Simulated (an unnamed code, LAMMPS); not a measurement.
# Relaxing glassy 79TiO2-21SiO2 (mol %) (99 atoms)

How does glassy 79TiO2-21SiO2 (mol %) (99 atoms) relax, and what do bonds, charges and levels look like afterwards?

Program: the unnamed code. Level of theory: Kohn-Sham DFT, revPBE, PAW (set soft_2), plane waves. Results are calculated unless marked as measured.

### Step 1. The structure

The cell holds 99 atoms: 26 Ti, 7 Si and 66 O. Cell: a = 11.048 Å, b = 11.048 Å, c = 11.048 Å, α = 90.0°, β = 90.0°, γ = 90.0°. 99 atoms (26 Ti, 7 Si, 66 O) placed at random at 3.23 g/cm³, melted at 4000 K for 10 ps at fixed volume with the Morse and Coulomb pair potential with partial charges (Pedone, Malavasi, Menziani, Cormack and Segre, J. Phys. Chem. B 110, 11780 (2006)). Quenched from 4000 K to 300 K at 50 K/ps and fixed volume, held 10 ps at zero pressure.

Limits known from the start: The quench rate of 50 K/ps is orders of magnitude faster than experiment, which tends to freeze in extra defects. The starting topology of bonds comes from the classical model. The Brillouin zone is sampled at Γ only, in a cell whose shortest periodic width is 11 Å.

### Step 2. Making the structure

A classical potential supplies the starting structure, since it reaches far longer times than DFT.

This step: classical MD, Morse and Coulomb pair potential with partial charges (Pedone, Malavasi, Menziani, Cormack and Segre, J. Phys. Chem. B 110, 11780 (2006)) (LAMMPS 22 Jul 2025 - Update 4).

in.lmp

```
# melt-quench of Ti26Si7O66
units metal
atom_style charge
boundary p p p
region box block 0 10.8727 0 10.8727 0 10.8727
create_box 3 box
mass 1 47.8670   # Ti
mass 2 28.0850   # Si
mass 3 15.9990   # O
create_atoms 1 random 26 464543 NULL overlap 1.5 maxtry 2000
create_atoms 2 random 7 464550 NULL overlap 1.5 maxtry 2000
create_atoms 3 random 66 464557 NULL overlap 1.5 maxtry 2000
pair_style hybrid/overlay pedone 5.5 coul/long 8.0
pair_coeff * * coul/long
pair_coeff 1 3 pedone 0.024235 2.254703 2.708943 1   # Ti-O
pair_coeff 2 3 pedone 0.340554 2.006700 2.100000 1   # Si-O
pair_coeff 3 3 pedone 0.042395 1.379316 3.618701 22   # O-O
set type 1 charge 2.4
set type 2 charge 2.4
set type 3 charge -1.2
kspace_style pppm 1.0e-4
neigh_modify delay 0 every 1 check yes
thermo_style custom step time temp pe press density
thermo_modify norm yes
timestep 0.002
thermo 100
min_style cg
minimize 1e-4 1e-4 200 2000
reset_timestep 0
velocity all create 4000 464544 mom yes dist gaussian
fix lim all nve/limit 0.05
fix lan all langevin 4000 4000 0.2 464545 zero yes
thermo 500
run 1000 post no
# [... 7 lines left out ...]
fix md all nvt temp 4000 300 0.2
run 37000 post no
unfix md
thermo 1666
fix md all npt temp 300 300 0.2 iso 0 0 2
run 5000 post no
unfix md
write_dump all custom glass.dump id type xs ys zs modify sort id
```

Started as:

```sh
$ lmp -in in.lmp -log none -nocite
```

Numbers of over 12 decimals in the logs are rounded to 6 here.

What it wrote:

```text
LAMMPS (22 Jul 2025 - Update 4)
Created orthogonal box = (0 0 0) to (10.8727 10.8727 10.8727)
Created 26 atoms
Created 7 atoms
Created 66 atoms
PPPM initialization ...
  G vector (1/distance) = 0.38248421
  grid = 12 12 12
  estimated relative force accuracy = 6.8213824e-05
   Step          Time           Temp          PotEng         Press         Density
         0   0              0             -3.7383564      746738.98      3.226025
        84   0.168          0             -15.838645      12536          3.226025
Minimization stats:
  Stopping criterion = energy tolerance
[... 17 lines left out ...]
[... 1 line left out ...]
   Step          Time           Temp          PotEng         Press         Density
[... 12 lines left out ...]
   Step          Time           Temp          PotEng         Press         Density
[... 1 line left out ...]
     43316   86.632         242.84685     -15.948951      18950.662      3.16841
     44982   89.964         311.4269      -15.953958     -2894.6847      3.0869069
     46648   93.296         338.46533     -15.947477     -4748.2786      3.0453581
     48000   96             322.41348     -15.948163     -8445.8703      3.0747927
```

### Step 3. Single point at the start

The forces at the start show how far the geometry lies from a minimum of this functional.

input.yaml

```yaml
crystal:
  lattice:
    - [11.04811, 0.0, 0.0]
    - [0.0, 11.04811, 0.0]
    - [0.0, 0.0, 11.04811]
  atoms:
    - { symbol: Ti, position: [0.25399, 0.72667, 0.08172] }
    - { symbol: Ti, position: [0.22996, 0.52334, 0.8766] }
    - { symbol: Ti, position: [0.78581, 0.75026, 0.0179] }
    - { symbol: Ti, position: [0.45934, 0.67364, 0.72533] }
    - { symbol: Ti, position: [0.48307, 0.23908, 0.1526] }
    - { symbol: Ti, position: [0.41948, 0.51092, 0.26047] }
    - { symbol: Ti, position: [0.13029, 0.3695, 0.27622] }
    - { symbol: Ti, position: [0.19859, 0.28661, 0.01554] }
    - { symbol: Ti, position: [0.9772, 0.63895, 0.2467] }
    - { symbol: Ti, position: [0.95506, 0.21999, 0.84009] }
    - { symbol: Ti, position: [0.32431, 0.95038, 0.74123] }
    - { symbol: Ti, position: [0.02663, 0.92206, 0.82275] }
    - { symbol: Ti, position: [0.1715, 0.16781, 0.49128] }
    - { symbol: Ti, position: [0.69707, 0.002, 0.82627] }
    - { symbol: Ti, position: [0.67889, 0.89975, 0.31024] }
    - { symbol: Ti, position: [0.01467, 0.76409, 0.52224] }
    - { symbol: Ti, position: [0.81357, 0.22339, 0.12338] }
    - { symbol: Ti, position: [0.56019, 0.51084, 0.99445] }
    - { symbol: Ti, position: [0.02184, 0.44876, 0.59806] }
    - { symbol: Ti, position: [0.33158, 0.76527, 0.46147] }
    - { symbol: Ti, position: [0.48714, 0.94307, 0.05709] }
    - { symbol: Ti, position: [0.29629, 0.99987, 0.25405] }
    - { symbol: Ti, position: [0.7222, 0.52444, 0.65942] }
    - { symbol: Ti, position: [0.33974, 0.23806, 0.75696] }
    - { symbol: Ti, position: [0.99102, 0.94107, 0.14697] }
    - { symbol: Ti, position: [0.89482, 0.01945, 0.49426] }
    - { symbol: Si, position: [0.6905, 0.60566, 0.36789] }
    - { symbol: Si, position: [0.31583, 0.49193, 0.54087] }
    - { symbol: Si, position: [0.95985, 0.62034, 0.83259] }
    - { symbol: Si, position: [0.63237, 0.29685, 0.80343] }
    - { symbol: Si, position: [0.52936, 0.29214, 0.45258] }
    - { symbol: Si, position: [0.82324, 0.29884, 0.42661] }
    - { symbol: Si, position: [0.54091, 0.02675, 0.5556] }
    - { symbol: O, position: [0.18469, 0.44848, 0.55625] }
    - { symbol: O, position: [0.35614, 0.26055, 0.04414] }
    - { symbol: O, position: [0.00783, 0.6081, 0.5663] }
    - { symbol: O, position: [0.98906, 0.7595, 0.78685] }
    - { symbol: O, position: [0.34966, 0.56254, 0.67028] }
    - { symbol: O, position: [0.41737, 0.06413, 0.16109] }
    - { symbol: O, position: [0.04878, 0.06563, 0.50961] }
    - { symbol: O, position: [0.85025, 0.55663, 0.74963] }
    - { symbol: O, position: [0.33537, 0.59641, 0.43011] }
    - { symbol: O, position: [0.88609, 0.07835, 0.12846] }
    - { symbol: O, position: [0.40226, 0.81417, 0.79228] }
    - { symbol: O, position: [0.49346, 0.2797, 0.76227] }
    - { symbol: O, position: [0.89918, 0.3927, 0.49438] }
    - { symbol: O, position: [0.07954, 0.53865, 0.80357] }
    - { symbol: O, position: [0.69157, 0.37161, 0.69473] }
    - { symbol: O, position: [0.18493, 0.78392, 0.53423] }
    - { symbol: O, position: [0.60862, 0.61308, 0.73887] }
    - { symbol: O, position: [0.34854, 0.86078, 0.06622] }
    - { symbol: O, position: [0.42473, 0.55174, 0.90498] }
    - { symbol: O, position: [0.8361, 0.16896, 0.49482] }
    - { symbol: O, position: [0.75998, 0.86916, 0.90307] }
    - { symbol: O, position: [0.5702, 0.98541, 0.93062] }
    - { symbol: O, position: [0.66978, 0.74383, 0.33926] }
    - { symbol: O, position: [0.49271, 0.26774, 0.31517] }
    - { symbol: O, position: [0.21754, 0.68617, 0.93004] }
    - { symbol: O, position: [0.65605, 0.64472, 0.02241] }
    - { symbol: O, position: [0.12163, 0.27256, 0.15171] }
    - { symbol: O, position: [0.92826, 0.05795, 0.79934] }
    - { symbol: O, position: [0.8482, 0.29322, 0.27478] }
    - { symbol: O, position: [0.81723, 0.96356, 0.36598] }
    - { symbol: O, position: [0.58581, 0.96498, 0.43189] }
    - { symbol: O, position: [0.45732, 0.74155, 0.57157] }
    - { symbol: O, position: [0.41267, 0.98158, 0.6054] }
    - { symbol: O, position: [0.25801, 0.11111, 0.36494] }
    - { symbol: O, position: [0.10069, 0.28698, 0.40572] }
    - { symbol: O, position: [0.82033, 0.58856, 0.2842] }
    - { symbol: O, position: [0.1088, 0.71397, 0.15411] }
    - { symbol: O, position: [0.71848, 0.58169, 0.5104] }
    - { symbol: O, position: [0.26496, 0.3614, 0.82891] }
    - { symbol: O, position: [0.36277, 0.63688, 0.17053] }
    - { symbol: O, position: [0.16716, 0.93995, 0.7529] }
    - { symbol: O, position: [0.52772, 0.16975, 0.52576] }
    - { symbol: O, position: [0.2564, 0.21181, 0.62068] }
    - { symbol: O, position: [0.63278, 0.39828, 0.91023] }
    - { symbol: O, position: [0.18874, 0.45604, 0.02414] }
    [... 15 atom lines left out ...]
    - { symbol: O, position: [0.04767, 0.50302, 0.27661] }
    - { symbol: O, position: [0.51906, 0.42731, 0.12396] }
    - { symbol: O, position: [0.86858, 0.27315, 0.97413] }
    - { symbol: O, position: [0.13634, 0.96908, 0.20839] }
    - { symbol: O, position: [0.09929, 0.19971, 0.91565] }
    - { symbol: O, position: [0.56663, 0.54203, 0.32412] }
kpoints:
  mp_grid: { grid: [1, 1, 1] }
hamiltonian:
  xc: revpbe
scf:
  occupations: { method: fermi_dirac, width: 0.05 }
output:
  forces: true
```

Started as:

```sh
$ dft run input.yaml --threads 4 --pin off --max-ram 8192MiB --backend cpu --events-out ev --progress --plain --runs-dir out
```

What it wrote:

```text
Engine: dft, aarch64-unknown-linux-gnu
Pseudopotentials: kind: paw
Pseudopotential: Ti, paw, valence charge 12, recommended cutoff 420 eV (normal), Ti.paw
Pseudopotential: Si, paw, valence charge 4, recommended cutoff 420 eV (normal), Si.paw
Pseudopotential: O, paw, valence charge 6, recommended cutoff 420 eV (normal), O.paw
Functional definition: revPBE
  parameter kappa = 1.245
  parameter beta = 0.066725
  exchange = pbe_x(kappa = kappa, mu = beta*pi^2/3)
  correlation = pbe_c(beta = beta)
Crystal: 99 atoms, lattice volume = 1348.540 Å³
Basis set: ecut = 420 eV, 26193 PW (Γ), exchange–correlation on 150×150×150 points (8 copies of the dense FFT grid, shifted against one another)
Bands: 467, of which v1, the nominal top of the filled ones, is band 368 counted from 1 (367 counted from 0)
Symmetry: 1 space group operations
Space group: P1 (ITA 1), of the structure as read, at distance tolerance 1.1e-4 Å
k-points: 1
Non-local potential: Ti, projectors of the file, l = 0: 3, l = 1: 2, l = 2: 3, l = 3: 1
Non-local potential: Si, projectors of the file, l = 0: 2, l = 1: 2, l = 2: 2
Non-local potential: O, projectors of the file, l = 0: 2, l = 1: 2, l = 2: 1
PAW form: soft (Blöchl's): semilocal exchange-correlation on the pseudo side does not see the compensation charge
PAW frozen core: Ti, regenerated for the run's functional, and the local potential with it (the file was generated under x = pbe(κ = 0.804, μ = 0.219515), c = pbe(β = 0.066725))
PAW frozen core: Si, regenerated for the run's functional, and the local potential with it (the file was generated under x = pbe(κ = 0.804, μ = 0.219515), c = pbe(β = 0.066725))
PAW frozen core: O, regenerated for the run's functional, and the local potential with it (the file was generated under x = pbe(κ = 0.804, μ = 0.219515), c = pbe(β = 0.066725))
PAW one-centre angular grid: Ti, 590 points (default); XC on 64 Gauss nodes
PAW one-centre angular grid: Si, 110 points (default); XC on 64 Gauss nodes
PAW one-centre angular grid: O, 110 points (default); XC on 64 Gauss nodes
Initial density: superposition of atomic densities (neutral atoms: chi_scale 0, normalization atom), corrected by the library's trained network
Initial wavefunctions: pseudopotential atomic-orbital guess
Functional: x = revpbe(κ = 1.245, μ = 0.219515), c = pbe(β = 0.066725)
SCF iter   1: F=—  HF=-107187.341708 eV  |F-HF|=—  |Δ(HF+E_count)|=         —  Δρ=5.21e-3  dr2=4.49e-1  ethr=1.77e-3  ⟨swp⟩=6.0  Hψ=1776  notcnv=0  defer=41
preconditioner: auto → Resta (q_TF=auto, 2.466 Å⁻¹)  ε∞=6.0  [insulator: Δε(μ)=2.130 eV  Ē_g=10.418 eV  σ=0.050 eV  W_gap=1.00  n_scr=340 (ndim 8)  ℏωp=23.2 eV  f_vac=0.134  D(μ)=0.00/eV (n_scr^D=0)  ε∞_Penn≈6.0]
SCF iter   2: F=—  HF=-107187.302435 eV  |F-HF|=—  |Δ(HF+E_count)|=   3.93e-2  Δρ=2.81e-3  dr2=9.78e-2  ethr=6.10e-5  ⟨swp⟩=2.0  Hψ=754  notcnv=0  defer=80
SCF iter   3: F=—  HF=-107187.304547 eV  |F-HF|=—  |Δ(HF+E_count)|=   2.11e-3  Δρ=1.48e-3  dr2=4.48e-2  ethr=1.33e-5  ⟨swp⟩=2.0  Hψ=596  notcnv=0  defer=39
automatic band count: iteration 3 solves 426 bands in place of 467: the levels show a gap, and the empty bands left out lie too high to hold charge; the band table lists the bands solved (type scf.n_extra_bands for more)
SCF iter   4: F=—  HF=-107187.307528 eV  |F-HF|=—  |Δ(HF+E_count)|=   2.98e-3  Δρ=7.66e-4  dr2=1.13e-2  ethr=6.08e-6  ⟨swp⟩=2.0  Hψ=587  notcnv=0  defer=39
SCF iter   5: F=—  HF=-107187.308075 eV  |F-HF|=—  |Δ(HF+E_count)|=   5.47e-4  Δρ=3.51e-4  dr2=1.93e-3  ethr=1.54e-6  ⟨swp⟩=2.0  Hψ=683  notcnv=0  defer=39
SCF iter   6: F=—  HF=-107187.309082 eV  |F-HF|=—  |Δ(HF+E_count)|=   1.01e-3  Δρ=1.92e-4  dr2=5.74e-4  ethr=2.62e-7  ⟨swp⟩=2.0  Hψ=595  notcnv=0  defer=39
SCF iter   7: F=—  HF=-107187.309396 eV  |F-HF|=—  |Δ(HF+E_count)|=   3.15e-4  Δρ=1.01e-4  dr2=1.55e-4  ethr=7.80e-8  ⟨swp⟩=2.0  Hψ=670  notcnv=0  defer=39
SCF iter   8: F=—  HF=-107187.309503 eV  |F-HF|=—  |Δ(HF+E_count)|=   1.07e-4  Δρ=4.05e-5  dr2=2.58e-5  ethr=2.11e-8  ⟨swp⟩=2.0  Hψ=595  notcnv=0  defer=39
SCF iter   9: F=—  HF=-107187.307016 eV  |F-HF|=—  |Δ(HF+E_count)|=   2.49e-3  Δρ=2.40e-5  dr2=8.80e-6  ethr=3.51e-9  ⟨swp⟩=2.0  Hψ=794  notcnv=0  defer=46
SCF iter  10: F=—  HF=-107187.307025 eV  |F-HF|=—  |Δ(HF+E_count)|=   8.82e-6  Δρ=1.31e-5  dr2=2.77e-6  ethr=1.20e-9  ⟨swp⟩=2.0  Hψ=670  notcnv=0  defer=46
SCF iter  11: F=—  HF=-107187.307027 eV  |F-HF|=—  |Δ(HF+E_count)|=   1.73e-6  Δρ=6.14e-6  dr2=5.74e-7  ethr=3.76e-10  ⟨swp⟩=2.0  Hψ=670  notcnv=0  defer=46
SCF iter  12: F=—  HF=-107187.307027 eV  |F-HF|=—  |Δ(HF+E_count)|=   3.97e-7  Δρ=3.09e-6  dr2=1.43e-7  ethr=7.80e-11  ⟨swp⟩=2.0  Hψ=588  notcnv=0  defer=46
SCF iter  13: F=-107187.307027 eV  HF=-107187.307027 eV  |F-HF|=5.70e-9  |Δ(HF+E_count)|=   1.73e-7  Δρ=1.95e-6  dr2=6.21e-8  ethr=1.36e-11  ⟨swp⟩=4.0  Hψ=1352  notcnv=0
SCF 1 converged in 13 iterations: F = -107187.307027 eV  dr2 = 6.21e-8
  greatest PAW one-centre occupation: 0.999 electrons in one spin orbital (limit 2), on the Ti atom at site 22 (counted from 0), in its partial waves of l = 0
SCF converged after 13 iterations
Free energy (F): -107187.307027 eV
Harris-Foulkes:  -107187.307027 eV  (|F-HF|=5.70e-9)
Internal energy: -107187.307027 eV  (E = F + TS)
E sigma→0 (E₀):  -107187.307027 eV
Fermi energy:    6.073453 eV
--- Per-component energies (eV) ---
  E_band       = -7757.606516
  E_kinetic    = 19067.736319
  E_local      = -63532.365153  (includes V_loc(G=0)·N_el)
  E_nonlocal   = 3367.537298
  E_hartree    = 24911.547261
  E_xc         = -7846.197502
  E_vxc        = -9756.986616  (∫ρ·V_xc dr)
  E_paw        = -41389.058852  (= ΣΔE_a)
  E_vpaw       = -6726.786258  (= ΣTr[D̂ρ^β])
  E_aug_tail   = 0.164598  (compensation charges beyond the density's cutoff)
  E_ewald      = -41764.534318
  E_core_change = -2.136679  (= ΣΔE_core)
  E_smearing   = -0.000000  (= −TS)
  E_closure    = 0.000000  (closes the sum)
  Σ components = -107187.307027   (vs F -107187.307027, Δ=0.00e0)
--- Forces (eV/Å), atoms counted from 1 ---
  atom   1  Ti    -1.08626633    -1.47956894    -0.44847955
  atom   2  Ti     1.66589032    -0.12331389     1.56909354
  atom   3  Ti    -0.68559723    -1.09885411    -1.58801255
  atom   4  Ti    -0.43169056     0.08296059    -0.13703084
  atom   5  Ti     2.03378275     0.67800179    -0.36220568
  atom   6  Ti    -0.85764441     0.94680673    -1.40933893
  atom   7  Ti     1.88493383     0.30300477    -0.44046719
  atom   8  Ti     0.55273932     2.03482717    -2.14662780
  atom   9  Ti    -1.39801736     1.80012548    -1.12037426
  atom  10  Ti     0.53108891     0.67590166     0.38730947
  atom  11  Ti     2.25301496    -0.70608828     0.27922903
  atom  12  Ti    -1.96389726    -1.51548261     0.47384024
  atom  13  Ti    -0.12959609    -0.06074977    -0.75801955
  atom  14  Ti    -0.55934391     0.45892867    -1.31747765
[...]
atom  98  O     -0.52736968    -0.49470151    -0.83330626
  atom  99  O      0.52167499    -0.18323066     0.64891573
  max |Σ_I F_I| component: 7.35e-5 eV/Å
```

Elapsed: 21 s, on 4 threads of Arm Neoverse V2, shared host; peak memory 1.9 GiB.

Read from the output:

- free energy: -107187.3070 eV
- free energy per atom: -1082.7001 eV/atom
- SCF cycles: 13
- r.m.s. force component: 1.066 eV/Å
- longest force: 4.909 eV/Å
- Fermi energy: 6.073 eV

The r.m.s. force component of 1.1 eV/Å sets the starting point.

Neighbours are counted within 2.64 Å (O-Ti), 2.12 Å (O-Si).

Length of the force by element and coordination:

| element | coordination | atoms | mean length of the force (eV/Å) | spread | least | most |
| --- | --- | --- | --- | --- | --- | --- |
| O | all | 66 | 1.37 | 0.722 | 0.349 | 4.18 |
| O | 2 | 59 | 1.37 | 0.694 | 0.360 | 4.18 |
| O | 3 | 7 | 1.38 | 0.926 | 0.349 | 3.34 |
| Si | all | 7 | 2.74 | 1.34 | 1.20 | 4.91 |
| Ti | all | 26 | 1.90 | 0.879 | 0.461 | 3.57 |
| Ti | 4 | 19 | 1.89 | 0.904 | 0.516 | 3.57 |
| Ti | 5 | 7 | 1.93 | 0.805 | 0.461 | 3.01 |

(Continued in part 2 of 3.)

[Logs are printed without paths, hosts, clocks, repeated set-up lines and the standing remarks that a program may print on its own settings, such as how far it seeks lower states.]

[Hosts, paths, dates, database ids (printed as entryN), source tags and the programs' standing remarks are cut or masked in the printed files.]
